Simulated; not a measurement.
## AlN (F-43m): V_Al-Bi_N, q = +1

How does the lattice of AlN (F-43m) respond to V_Al-Bi_N at charge +1, and which states lie at the filling edge? The model is a cell of 54 host atoms with 1 site emptied and Bi put on another atom's site.

Calculated with an electronic-structure code; plane-wave PAW DFT, r2SCAN; relaxation and single points of a defect supercell at fixed charge in a uniform background.

### 1. Set-up

The cell holds 53 atoms: 26 Al, 26 N and 1 Bi. Cell: a = 9.269 Å, b = 9.269 Å, c = 9.269 Å, α = 60.0°, β = 60.0°, γ = 60.0°. It derives from AlN (space group F-43m). Nearest the centre at fractional (0.375, 0.542, 0.708): Bi30 at 0.95 Å, Al29 at 2.38 Å, N34 at 2.38 Å, Al46 at 2.38 Å, Al25 at 2.38 Å, N18 at 2.38 Å, N35 at 2.38 Å, N28 at 3.23 Å. The cell carries charge +1.

Coordinates:

```xyz
53
Lattice="0.0000 6.5542 6.5542 6.5542 0.0000 6.5542 6.5542 6.5542 0.0000" Properties=species:S:1:pos:R:3 pbc="T T T"
Al    0.0000    0.0000    0.0000
N     1.0924    1.0924    1.0924
Al    2.1847    2.1847    0.0000
N     3.2771    3.2771    1.0924
Al    4.3695    4.3695    0.0000
N     5.4618    5.4618    1.0924
Al    2.1847    0.0000    2.1847
N     3.2771    1.0924    3.2771
Al    4.3695    2.1847    2.1847
N     5.4618    3.2771    3.2771
Al    6.5542    4.3695    2.1847
N     7.6466    5.4618    3.2771
Al    4.3695    0.0000    4.3695
N     5.4618    1.0924    5.4618
Al    6.5542    2.1847    4.3695
N     7.6466    3.2771    5.4618
Al    8.7389    4.3695    4.3695
N     9.8313    5.4618    5.4618
Al    0.0000    2.1847    2.1847
N     1.0924    3.2771    3.2771
Al    2.1847    4.3695    2.1847
N     3.2771    5.4618    3.2771
Al    4.3695    6.5542    2.1847
N     5.4618    7.6466    3.2771
Al    2.1847    2.1847    4.3695
N     3.2771    3.2771    5.4618
Al    4.3695    4.3695    4.3695
N     5.4618    5.4618    5.4618
Al    6.5542    6.5542    4.3695
Bi    7.6466    7.6466    5.4618
Al    4.3695    2.1847    6.5542
N     5.4618    3.2771    7.6466
Al    6.5542    4.3695    6.5542
N     7.6466    5.4618    7.6466
N     9.8313    7.6466    7.6466
Al    0.0000    4.3695    4.3695
N     1.0924    5.4618    5.4618
Al    2.1847    6.5542    4.3695
N     3.2771    7.6466    5.4618
Al    4.3695    8.7389    4.3695
N     5.4618    9.8313    5.4618
Al    2.1847    4.3695    6.5542
N     3.2771    5.4618    7.6466
Al    4.3695    6.5542    6.5542
N     5.4618    7.6466    7.6466
Al    6.5542    8.7389    6.5542
N     7.6466    9.8313    7.6466
Al    4.3695    4.3695    8.7389
N     5.4618    5.4618    9.8313
Al    6.5542    6.5542    8.7389
N     7.6466    7.6466    9.8313
Al    8.7389    8.7389    8.7389
N     9.8313    9.8313    9.8313
```

Known beforehand: the electronic dielectric constant, 4.64, and the static one, 8.51, computed on the host (DFPT, PBEsol, on the r2SCAN cell), and a cell off the functional's own equilibrium shifts the ionic part.

The cell's shortest repeat is 9.3 Å.

### 2. Relaxing the atoms, r2SCAN

Random displacements of about 0.05 Å break the site symmetry at the start, so that the relaxation can reach a distorted minimum if there is one. Forces are taken at one point at (¼, ¼, ¼). The cell holds 1 electron fewer than the neutral one, with a uniform background that keeps it neutral on the whole.

File qp1.relax/input.yaml:

```yaml
crystal:
  lattice:
    - [0.0, 2.18472995, 2.18472995]
    - [2.18472995, 0.0, 2.18472995]
    - [2.18472995, 2.18472995, 0.0]
  atoms:
    - { symbol: Al, position: [0.0, 0.0, 0.0] }
    - { symbol: "N", position: [0.25, 0.25, 0.25] }
  supercell: [3, 3, 3]
  defects: [{ vacancy: 34 }, { substitution: { at: 29, symbol: Bi } }]
total_charge: 1
basis:
  ecutwfc: 500
  xc_grid: 2
hamiltonian:
  xc: r2scan
  pseudopotentials: { kind: paw, paw: { folder: soft_1 } }
kpoints:
  mp_grid: { grid: [1, 1, 1], shift: [0.25, 0.25, 0.25] }
scf:
  occupations: { method: fixed }
  max_iter: 80
output:
  forces: true
  charged_corrections:
    epsilon: 4.64
    static_epsilon: 8.51
    defect_position: [0.375, 0.541667, 0.708333]
relax:
  f_tol: 0.02
  max_steps: 80
  random_displacement: { amplitude: 0.05, seed: 6375 }
checkpoint:
  write: "../qp1.relax.run"
  compress: false
  write_wavefunctions: true
  write_every: 100000
```

On the command line:

```sh
$ dft run input.yaml --threads 4 --pin off --max-ram 7536MiB --backend cpu --events-out ev --progress --plain --runs-dir out
```

Numbers of over 12 decimals in the logs are rounded to 6 here.

Log:

```text
[... repeated set-up lines and file paths are left out, and long positions are rounded to six places ...]
Engine: dft, aarch64-unknown-linux-gnu
Pseudopotentials: kind: paw
Pseudopotential: Al, paw, valence charge 3, recommended cutoff 500 eV (meta_gga), soft_1/Al.paw
Pseudopotential: N, paw, valence charge 5, recommended cutoff 500 eV (meta_gga), soft_1/N.paw
Pseudopotential: Bi, paw, valence charge 15, recommended cutoff 500 eV (meta_gga), soft_1/Bi.paw
Functional definition: r2SCAN
  parameter k0 = 0.174
  parameter k1 = 0.065
  parameter a1 = 4.9479
  exchange = r2scan_x(k0 = k0, k1 = k1, a1 = a1)
  correlation = r2scan_c
Crystal: 53 atoms, lattice volume = 563.102 Å³
Basis set: ecut = 500 eV, 14331 PW (Γ), exchange–correlation on 144×144×144 points (8 copies of the dense FFT grid, shifted against one another)
Bands: 164, of which v1, the nominal top of the filled ones, is band 111 counted from 1 (110 counted from 0)
Symmetry: 1 space group operations
k-points: 1
Non-local potential: Al, projectors of the file, l = 0: 2, l = 1: 2, l = 2: 1
Non-local potential: N, projectors of the file, l = 0: 2, l = 1: 2, l = 2: 1
Non-local potential: Bi, projectors of the file, l = 0: 2, l = 1: 2, l = 2: 2, l = 3: 1
PAW form: soft (Blöchl's): semilocal exchange-correlation on the pseudo side does not see the compensation charge
PAW frozen core: Al, regenerated for the run's functional (the file was generated under x = pbe(κ = 0.804, μ = 0.219515), c = pbe(β = 0.066725))
PAW frozen core: N, regenerated for the run's functional (the file was generated under x = pbe(κ = 0.804, μ = 0.219515), c = pbe(β = 0.066725))
PAW frozen core: Bi, regenerated for the run's functional (the file was generated under x = pbe(κ = 0.804, μ = 0.219515), c = pbe(β = 0.066725))
PAW one-centre angular grid: Al, 302 points (default); XC on 160 Gauss nodes
PAW one-centre angular grid: N, 302 points (default); XC on 160 Gauss nodes
PAW one-centre angular grid: Bi, 590 points (default); XC on 160 Gauss nodes
Initial density: superposition of atomic densities (chi_scale 0.1, normalization cell, long waves kept (reshape's long-wave potential 0.31 eV rms))
Initial wavefunctions: pseudopotential atomic-orbital guess
Functional: x = r2scan, c = r2scan; τ floored in thin density (d = 2e-4 eV/Å³)
SCF iter   1: F=—  HF=-36558.274012 eV  |F-HF|=—  |Δ(HF+E_count)|=         —  Δρ=1.35e-1  dr2=1.28e2  dr2_τ=1.38e1  ethr=3.10e-3  ⟨swp⟩=5.0  Hψ=563  notcnv=0  defer=51
preconditioner: auto → Resta (q_TF=auto, 2.336 Å⁻¹)  ε∞=3.3  [insulator: Δε(μ)=0.308 eV  Ē_g=14.890 eV  n_scr=112 (ndim 8)  ℏωp=22.8 eV  f_vac=0.000  ε∞_Penn≈3.3]
SCF iter   2: F=—  HF=-36529.878829 eV  |F-HF|=—  |Δ(HF+E_count)|=    2.84e1  Δρ=6.31e-2  dr2=2.54e1  dr2_τ=3.76e0  ethr=3.10e-3  ⟨swp⟩=4.0  Hψ=359  notcnv=0  defer=51
SCF iter   3: F=—  HF=-36533.387613 eV  |F-HF|=—  |Δ(HF+E_count)|=    3.51e0  Δρ=5.53e-2  dr2=2.49e1  dr2_τ=2.40e0  ethr=3.10e-3  ⟨swp⟩=3.0  Hψ=284  notcnv=0  defer=51
SCF iter   4: F=—  HF=-36530.904682 eV  |F-HF|=—  |Δ(HF+E_count)|=    2.48e0  Δρ=2.75e-2  dr2=6.33e0  dr2_τ=2.07e-1  ethr=3.10e-3  ⟨swp⟩=3.0  Hψ=217  notcnv=0  defer=51
SCF iter   5: F=—  HF=-36531.396695 eV  |F-HF|=—  |Δ(HF+E_count)|=   4.92e-1  Δρ=3.60e-2  dr2=1.22e1  dr2_τ=7.51e-1  ethr=2.85e-3  ⟨swp⟩=3.0  Hψ=256  notcnv=0  defer=51
SCF iter   6: F=—  HF=-36531.131113 eV  |F-HF|=—  |Δ(HF+E_count)|=   2.66e-1  Δρ=2.67e-2  dr2=7.13e0  dr2_τ=3.56e-1  ethr=2.85e-3  ⟨swp⟩=2.0  Hψ=175  notcnv=0  defer=51
SCF iter   7: F=—  HF=-36530.547195 eV  |F-HF|=—  |Δ(HF+E_count)|=   5.84e-1  Δρ=1.48e-2  dr2=1.91e0  dr2_τ=4.04e-2  ethr=2.85e-3  ⟨swp⟩=2.0  Hψ=118  notcnv=0  defer=48
SCF iter   8: F=—  HF=-36530.965983 eV  |F-HF|=—  |Δ(HF+E_count)|=   4.19e-1  Δρ=2.92e-2  dr2=8.12e0  dr2_τ=2.42e-1  ethr=8.60e-4  ⟨swp⟩=2.0  Hψ=175  notcnv=0  defer=51  recentre
SCF iter   9: F=—  HF=-36530.470597 eV  |F-HF|=—  |Δ(HF+E_count)|=   4.95e-1  Δρ=8.29e-3  dr2=6.30e-1  dr2_τ=2.86e-2  ethr=8.60e-4  ⟨swp⟩=2.0  Hψ=119  notcnv=0  defer=51
SCF iter  10: F=—  HF=-36530.440857 eV  |F-HF|=—  |Δ(HF+E_count)|=   2.97e-2  Δρ=4.44e-3  dr2=2.15e-1  dr2_τ=6.53e-3  ethr=2.84e-4  ⟨swp⟩=1.0  Hψ=172  notcnv=0  defer=51
SCF iter  11: F=—  HF=-36530.434965 eV  |F-HF|=—  |Δ(HF+E_count)|=   5.89e-3  Δρ=4.20e-3  dr2=1.77e-1  dr2_τ=3.95e-3  ethr=9.68e-5  ⟨swp⟩=1.0  Hψ=116  notcnv=0  defer=48
SCF iter  12: F=—  HF=-36530.436816 eV  |F-HF|=—  |Δ(HF+E_count)|=   1.85e-3  Δρ=1.25e-2  dr2=1.42e0  dr2_τ=4.66e-2  ethr=7.96e-5  ⟨swp⟩=2.0  Hψ=117  notcnv=0  defer=48  recentre
SCF iter  13: F=—  HF=-36530.431453 eV  |F-HF|=—  |Δ(HF+E_count)|=   5.36e-3  Δρ=5.55e-3  dr2=2.80e-1  dr2_τ=9.01e-3  ethr=7.96e-5  ⟨swp⟩=1.0  Hψ=116  notcnv=0  defer=48
SCF iter  14: F=—  HF=-36530.445867 eV  |F-HF|=—  |Δ(HF+E_count)|=   1.44e-2  Δρ=1.32e-2  dr2=1.61e0  dr2_τ=5.56e-2  ethr=7.96e-5  ⟨swp⟩=1.0  Hψ=116  notcnv=0  defer=48  recentre
SCF iter  15: F=—  HF=-36530.428586 eV  |F-HF|=—  |Δ(HF+E_count)|=   1.73e-2  Δρ=2.64e-3  dr2=6.50e-2  dr2_τ=1.77e-3  ethr=7.96e-5  ⟨swp⟩=1.0  Hψ=116  notcnv=0  defer=48
SCF iter  16: F=—  HF=-36530.427810 eV  |F-HF|=—  |Δ(HF+E_count)|=   7.75e-4  Δρ=1.76e-3  dr2=2.94e-2  dr2_τ=8.27e-4  ethr=2.93e-5  ⟨swp⟩=1.0  Hψ=116  notcnv=0  defer=48
SCF iter  17: F=—  HF=-36530.427473 eV  |F-HF|=—  |Δ(HF+E_count)|=   3.37e-4  Δρ=1.02e-3  dr2=9.48e-3  dr2_τ=2.93e-4  ethr=1.32e-5  ⟨swp⟩=1.0  Hψ=116  notcnv=0  defer=48
SCF iter  18: F=—  HF=-36530.427097 eV  |F-HF|=—  |Δ(HF+E_count)|=   3.76e-4  Δρ=5.96e-4  dr2=3.17e-3  dr2_τ=9.92e-5  ethr=4.27e-6  ⟨swp⟩=1.0  Hψ=164  notcnv=0  defer=48
SCF iter  19: F=—  HF=-36530.427067 eV  |F-HF|=—  |Δ(HF+E_count)|=   3.00e-5  Δρ=9.06e-5  dr2=7.23e-5  dr2_τ=1.69e-5  ethr=1.43e-6  ⟨swp⟩=1.0  Hψ=116  notcnv=0  defer=48
SCF iter  20: F=—  HF=-36530.427073 eV  |F-HF|=—  |Δ(HF+E_count)|=   6.22e-6  Δρ=2.91e-4  dr2=7.55e-4  dr2_τ=2.08e-5  ethr=3.26e-8  ⟨swp⟩=1.0  Hψ=116  notcnv=0  defer=48
SCF iter  21: F=—  HF=-36530.427066 eV  |F-HF|=—  |Δ(HF+E_count)|=   7.37e-6  Δρ=3.55e-5  dr2=1.27e-5  dr2_τ=2.17e-6  ethr=3.26e-8  ⟨swp⟩=1.0  Hψ=116  notcnv=0  defer=48
SCF iter  22: F=-36530.427065 eV  HF=-36530.427066 eV  |F-HF|=9.96e-7  |Δ(HF+E_count)|=   3.06e-7  Δρ=1.11e-5  dr2=1.18e-6  dr2_τ=2.30e-8  ethr=4.50e-9  ⟨swp⟩=3.0  Hψ=389  notcnv=0
SCF 1 converged in 22 iterations: F = -36530.427065 eV  dr2 = 1.18e-6
  greatest PAW one-centre occupation: 0.989 electrons in one spin orbital (limit 2), on the Bi atom at site 29 (counted from 0), in its partial waves of l = 2
[...]
relax step   7: F+E_penalty+E_count = -36551.96462195 eV  Δ(F+E_penalty+E_count) = -3.783e-1 eV  max|allowed force component| = 4.868e-1 eV/Å  Δτ_max = 0.1953 Å  (6 SCF iters, dr2 threshold 1.00e-4 eV, accepted)
relax step   8: F+E_penalty+E_count = -36551.70373389 eV  Δ(F+E_penalty+E_count) = +2.609e-1 eV  max|allowed force component| = 1.904e0 eV/Å  Δτ_max = 0.2000 Å  (7 SCF iters, dr2 threshold 1.66e-5 eV, rejected (line search))
relax step   9: F+E_penalty+E_count = -36552.08902369 eV  Δ(F+E_penalty+E_count) = -1.244e-1 eV  max|allowed force component| = 1.149e-1 eV/Å  Δτ_max = 0.0975 Å  (9 SCF iters, accepted)
relax step  10: F+E_penalty+E_count = -36552.09815038 eV  Δ(F+E_penalty+E_count) = -9.127e-3 eV  max|allowed force component| = 1.261e-1 eV/Å  Δτ_max = 0.0285 Å  (7 SCF iters, dr2 threshold 8.25e-7 eV, accepted)
relax step  11: F+E_penalty+E_count = -36552.10435602 eV  Δ(F+E_penalty+E_count) = -6.206e-3 eV  max|allowed force component| = 9.206e-2 eV/Å  Δτ_max = 0.0235 Å  (6 SCF iters, dr2 threshold 9.94e-7 eV, accepted)
relax step  12: F+E_penalty+E_count = -36552.11111477 eV  Δ(F+E_penalty+E_count) = -6.759e-3 eV  max|allowed force component| = 5.408e-2 eV/Å  Δτ_max = 0.0473 Å  (7 SCF iters, dr2 threshold 4.51e-6 eV, accepted)
relax step  13: F+E_penalty+E_count = -36551.94432315 eV  Δ(F+E_penalty+E_count) = +1.668e-1 eV  max|allowed force component| = 1.049e0 eV/Å  Δτ_max = 0.1505 Å  (8 SCF iters, dr2 threshold 1.01e-6 eV, rejected (line search))
relax step  14: F+E_penalty+E_count = -36552.11258484 eV  Δ(F+E_penalty+E_count) = -1.470e-3 eV  max|allowed force component| = 3.867e-2 eV/Å  Δτ_max = 0.0347 Å  (9 SCF iters, accepted)
relax step  15: F+E_penalty+E_count = -36552.11316060 eV  Δ(F+E_penalty+E_count) = -5.758e-4 eV  max|allowed force component| = 2.666e-2 eV/Å  Δτ_max = 0.0028 Å  (5 SCF iters, dr2 threshold 5.16e-7 eV, accepted)
SCF iter   1: F=—  HF=-36552.113383 eV  |F-HF|=—  |Δ(HF+E_count)|=         —  Δρ=1.50e-4  dr2=1.35e-4  dr2_τ=3.78e-4  ethr=8.49e-7  ⟨swp⟩=5.0  Hψ=328  notcnv=0  defer=51
SCF iter   2: F=—  HF=-36552.113469 eV  |F-HF|=—  |Δ(HF+E_count)|=   8.67e-5  Δρ=7.34e-5  dr2=2.83e-5  dr2_τ=1.01e-6  ethr=6.08e-8  ⟨swp⟩=2.0  Hψ=283  notcnv=0  defer=48
SCF iter   3: F=—  HF=-36552.113242 eV  |F-HF|=—  |Δ(HF+E_count)|=   2.27e-4  Δρ=2.54e-5  dr2=3.66e-6  dr2_τ=4.46e-7  ethr=1.28e-8  ⟨swp⟩=2.0  Hψ=204  notcnv=0  defer=48
SCF iter   4: F=—  HF=-36552.113242 eV  |F-HF|=—  |Δ(HF+E_count)|=   2.07e-7  Δρ=1.31e-5  dr2=1.08e-6  dr2_τ=1.29e-7  ethr=1.65e-9  ⟨swp⟩=2.0  Hψ=219  notcnv=0  defer=48
SCF iter   5: F=-36552.113242 eV  HF=-36552.113242 eV  |F-HF|=1.01e-8  |Δ(HF+E_count)|=   7.72e-8  Δρ=4.41e-6  dr2=9.30e-8  dr2_τ=8.42e-9  ethr=4.50e-11  ⟨swp⟩=3.0  Hψ=594  notcnv=0
SCF 16 converged in 5 iterations: F = -36552.113242 eV  dr2 = 9.30e-8
relax step  16: F+E_penalty+E_count = -36552.11324240 eV  Δ(F+E_penalty+E_count) = -8.180e-5 eV  max|allowed force component| = 1.930e-2 eV/Å  Δτ_max = 0.0028 Å  (5 SCF iters, accepted)
NSCF: frozen V_eff on 1 k-points
the band table was solved once a step of the walk had ended and its energy, with any forces and stress, was formed, with the checks that follow a solve (912 applications of the Hamiltonian). They found nothing against the state; [...]
iter 1 solved again at ethr=4.20e-11 eV; its pass at ethr=3.10e-3 eV (dr2=9.32e-8 eV) is discarded
SCF iter   1: F=—  HF=-36552.113242 eV  |F-HF|=—  |Δ(HF+E_count)|=         —  Δρ=4.41e-6  dr2=9.30e-8  dr2_τ=8.42e-9  ethr=4.20e-11  ⟨swp⟩=1.0  Hψ=457  notcnv=0
SCF iter   2: F=-36552.113242 eV  HF=-36552.113242 eV  |F-HF|=4.70e-9  |Δ(HF+E_count)|=   1.14e-8  Δρ=2.47e-6  dr2=3.01e-8  dr2_τ=2.72e-9  ethr=4.19e-11  ⟨swp⟩=3.0  Hψ=390  notcnv=0
SCF 17 converged in 2 iterations: F = -36552.113242 eV  dr2 = 3.01e-8
NSCF: frozen V_eff on 1 k-points
the band table was solved once a step of the walk had ended and its energy, with any forces and stress, was formed, with the checks that follow a solve (638 applications of the Hamiltonian). They found nothing against the state; [...]
SCF converged after 2 iterations
Free energy (F): -36552.113242 eV
Harris-Foulkes:  -36552.113242 eV  (|F-HF|=4.70e-9)
Internal energy: -36552.113242 eV  (E = F + TS)
E sigma→0 (E₀):  -36552.113242 eV
Fermi energy:    9.721736 eV
--- Per-component energies (eV) ---
  E_band       = 242.241467
  E_kinetic    = 4358.350206
  E_local      = -6962.548889  (includes V_loc(G=0)·N_el)
  E_nonlocal   = 1544.749764
  E_hartree    = 2635.642062
  E_xc         = -2635.321846
  E_vxc        = -3193.140814  (∫ρ·V_xc dr)
  E_paw        = -26421.659490  (= ΣΔE_a)
  E_vpaw       = -948.161932  (= ΣTr[D̂ρ^β])
  E_aug_tail   = 0.000005  (compensation charges beyond the density's cutoff)
  E_vtau       = 171.709183  (kinetic-family band-sum trace: ∫τ·v_τ [+ j·A + Jᵃ·Aᵃ] dr)
  E_ewald      = -9069.868921
  E_core_change = -1.456134  (= ΣΔE_core)
  E_smearing   = -0.000000  (= −TS)
  E_closure    = -0.000000  (closes the sum)
  E_deformation_potential = 17.474704  (in the stress; not in F)
  Σ components = -36552.113242   (vs F -36552.113242, Δ=0.00e0)
--- Forces (eV/Å), atoms counted from 1 ---
  atom   1  Al     0.00078879     0.00103077    -0.00044811
  atom   2  N     -0.00030533     0.00026168     0.00088789
  [... 10 atoms left out ...]
  atom  13  Al    -0.00202889    -0.00590466     0.00442034
  [... 4 atoms left out ...]
  atom  18  N     -0.00022539    -0.00182495    -0.00520477
  [... 6 atoms left out ...]
  atom  25  Al     0.00351743     0.00487047    -0.00509956
  [... 3 atoms left out ...]
  atom  29  Al     0.00148364     0.00239921    -0.00125041
  atom  30  Bi     0.01977624    -0.01042206     0.00004805
  atom  31  Al     0.00192616    -0.00144724     0.00142579
  [... 2 atoms left out ...]
  atom  34  N     -0.00219724     0.00040787    -0.00252852
  atom  35  N     -0.00192822     0.00279490     0.00033984
  [... 10 atoms left out ...]
  atom  46  Al    -0.00188468     0.00702513     0.00104087
  [... 5 atoms left out ...]
  atom  52  Al     0.00466952     0.00289427     0.00216529
  [... 1 atom left out ...]
  max |Σ_I F_I| component: 3.23e-2 eV/Å
--- Charged-cell corrections in eV (Makov–Payne, q = +1.000 e, ε = 8.510) ---
  F (periodic)     = -36552.113242  (uncorrected; the corrections below are reported, never added to it)
  E_corr1          = +0.295917  (monopole, q²α_M/2εL)
  F Makov-Payne    = -36551.817326  (F + E_corr1; no measured alignment; for a localised charge, not one spread in a band: unchecked)
  no potential alignment in this run, which stands beside a crystal: run the host's input off dft write-host-input, and read the two finished runs by dft place-levels (neither reads a slab, a wire or a sheet, whose cell leaves a vacuum)
--- Band table (eV) ---
  k-point 0: bands = ["-14.8531", "-14.7666", "-14.6390", "-14.5980", [... 156 left out ...] "18.3818", "18.5843", "18.7431", "18.7585"]
--- Relaxed structure (16 steps of the walk, 14 accepted, 0 SCFs on fresh bases) ---
  F+E_penalty+E_count = -36552.11324240 eV   max|allowed force component| = 1.930e-2 eV/Å
  atoms:
    - { symbol: Al, position: [0.000618, -0.004620, 0.003342] }
    - { symbol: N, position: [0.083586, 0.080052, 0.086108] }
    [... 10 atoms left out ...]
    - { symbol: Al, position: [-0.003878, 0.663926, 0.010395] }
    [... 4 atoms left out ...]
    - { symbol: N, position: [0.058315, 0.751931, 0.768126] }
    [... 6 atoms left out ...]
    - { symbol: Al, position: [0.334858, 0.323375, 0.023065] }
    [... 3 atoms left out ...]
    - { symbol: Al, position: [0.313965, 0.329829, 0.648477] }
    - { symbol: Bi, position: [0.341121, 0.592409, 0.675419] }
    - { symbol: Al, position: [0.333868, 0.665187, 0.001195] }
    [... 2 atoms left out ...]
    - { symbol: N, position: [0.433655, 0.752006, 0.392692] }
    - { symbol: N, position: [0.419208, 0.748293, 0.753775] }
    [... 10 atoms left out ...]
    - { symbol: Al, position: [0.688564, 0.323335, 0.669372] }
    [... 5 atoms left out ...]
    - { symbol: Al, position: [0.666622, 0.665185, 0.668405] }
    [... 1 atom left out ...]
```

It took 2.5 min on 4 threads of Arm Neoverse V1, shared host; peak memory 1.2 GiB; 9.5 min of CPU time.

Relaxation path:

```
step  energy less that of the first step (eV)  largest force component (eV/Å)
   1                                   0.0000                         17.9958
   2                                 -12.0463                          8.5426
   3                                 -16.3936                          6.0464
   4                                 -18.8805                          4.8932
   5                                 -20.3490                          3.4804
   6                                 -21.1592                          1.8406
   7                                 -21.5376                          0.4868
   8                                 -21.2767                          1.9043
   9                                 -21.6620                          0.1149
  10                                 -21.6711                          0.1261
  11                                 -21.6773                          0.0921
  12                                 -21.6840                          0.0541
  13                                 -21.5173                          1.0494
  14                                 -21.6855                          0.0387
  15                                 -21.6861                          0.0267
  16                                 -21.6862                          0.0193
```

Relaxation steps 8, 13 were tried and not accepted.

The atoms that moved most (Å, from the sites as typed, ahead of the random displacement, the mean shift of all atoms taken out):

```
atom      dx      dy      dz  length
Bi30   0.660  -0.981   0.662   1.355
Al29  -0.145  -0.244  -0.145   0.318
 N34  -0.147  -0.043   0.129   0.200
 N18   0.129  -0.043  -0.146   0.199
Al46  -0.051   0.164   0.083   0.191
Al25   0.083   0.164  -0.050   0.190
 N12   0.007  -0.023  -0.089   0.092
 N28  -0.088  -0.023   0.007   0.092
```

The largest force component ends at 0.0193 eV/Å, within the tolerance of 0.02 eV/Å. The energy fell by 21.69 eV, counted from the randomly displaced start.

Neighbours of the ideal centre at the end:

```
atom  distance (Å)
Bi30         0.466
 N35         2.404
 N34         2.534
 N18         2.541
Al46         2.544
Al25         2.551
Al29         2.645
 N45         3.218
Al52         3.229
  N8         3.229
Al31         3.234
Al33         3.274
```

(Continued in part 2 of 2.)

[Logs are printed without paths, hosts, clocks, repeated set-up lines and the standing remarks that a program may print on its own settings, such as how far it seeks lower states.]

[Hosts, paths, dates, database ids (printed as entryN), source tags and the programs' standing remarks are cut or masked in the printed files.]

[A defect's name tells the site on which it was built; relaxed atoms can leave that site.]

[For some hosts the program warned that the k-mesh of the response run may be too coarse for force constants and the static dielectric constant; such warnings are not shown here.]
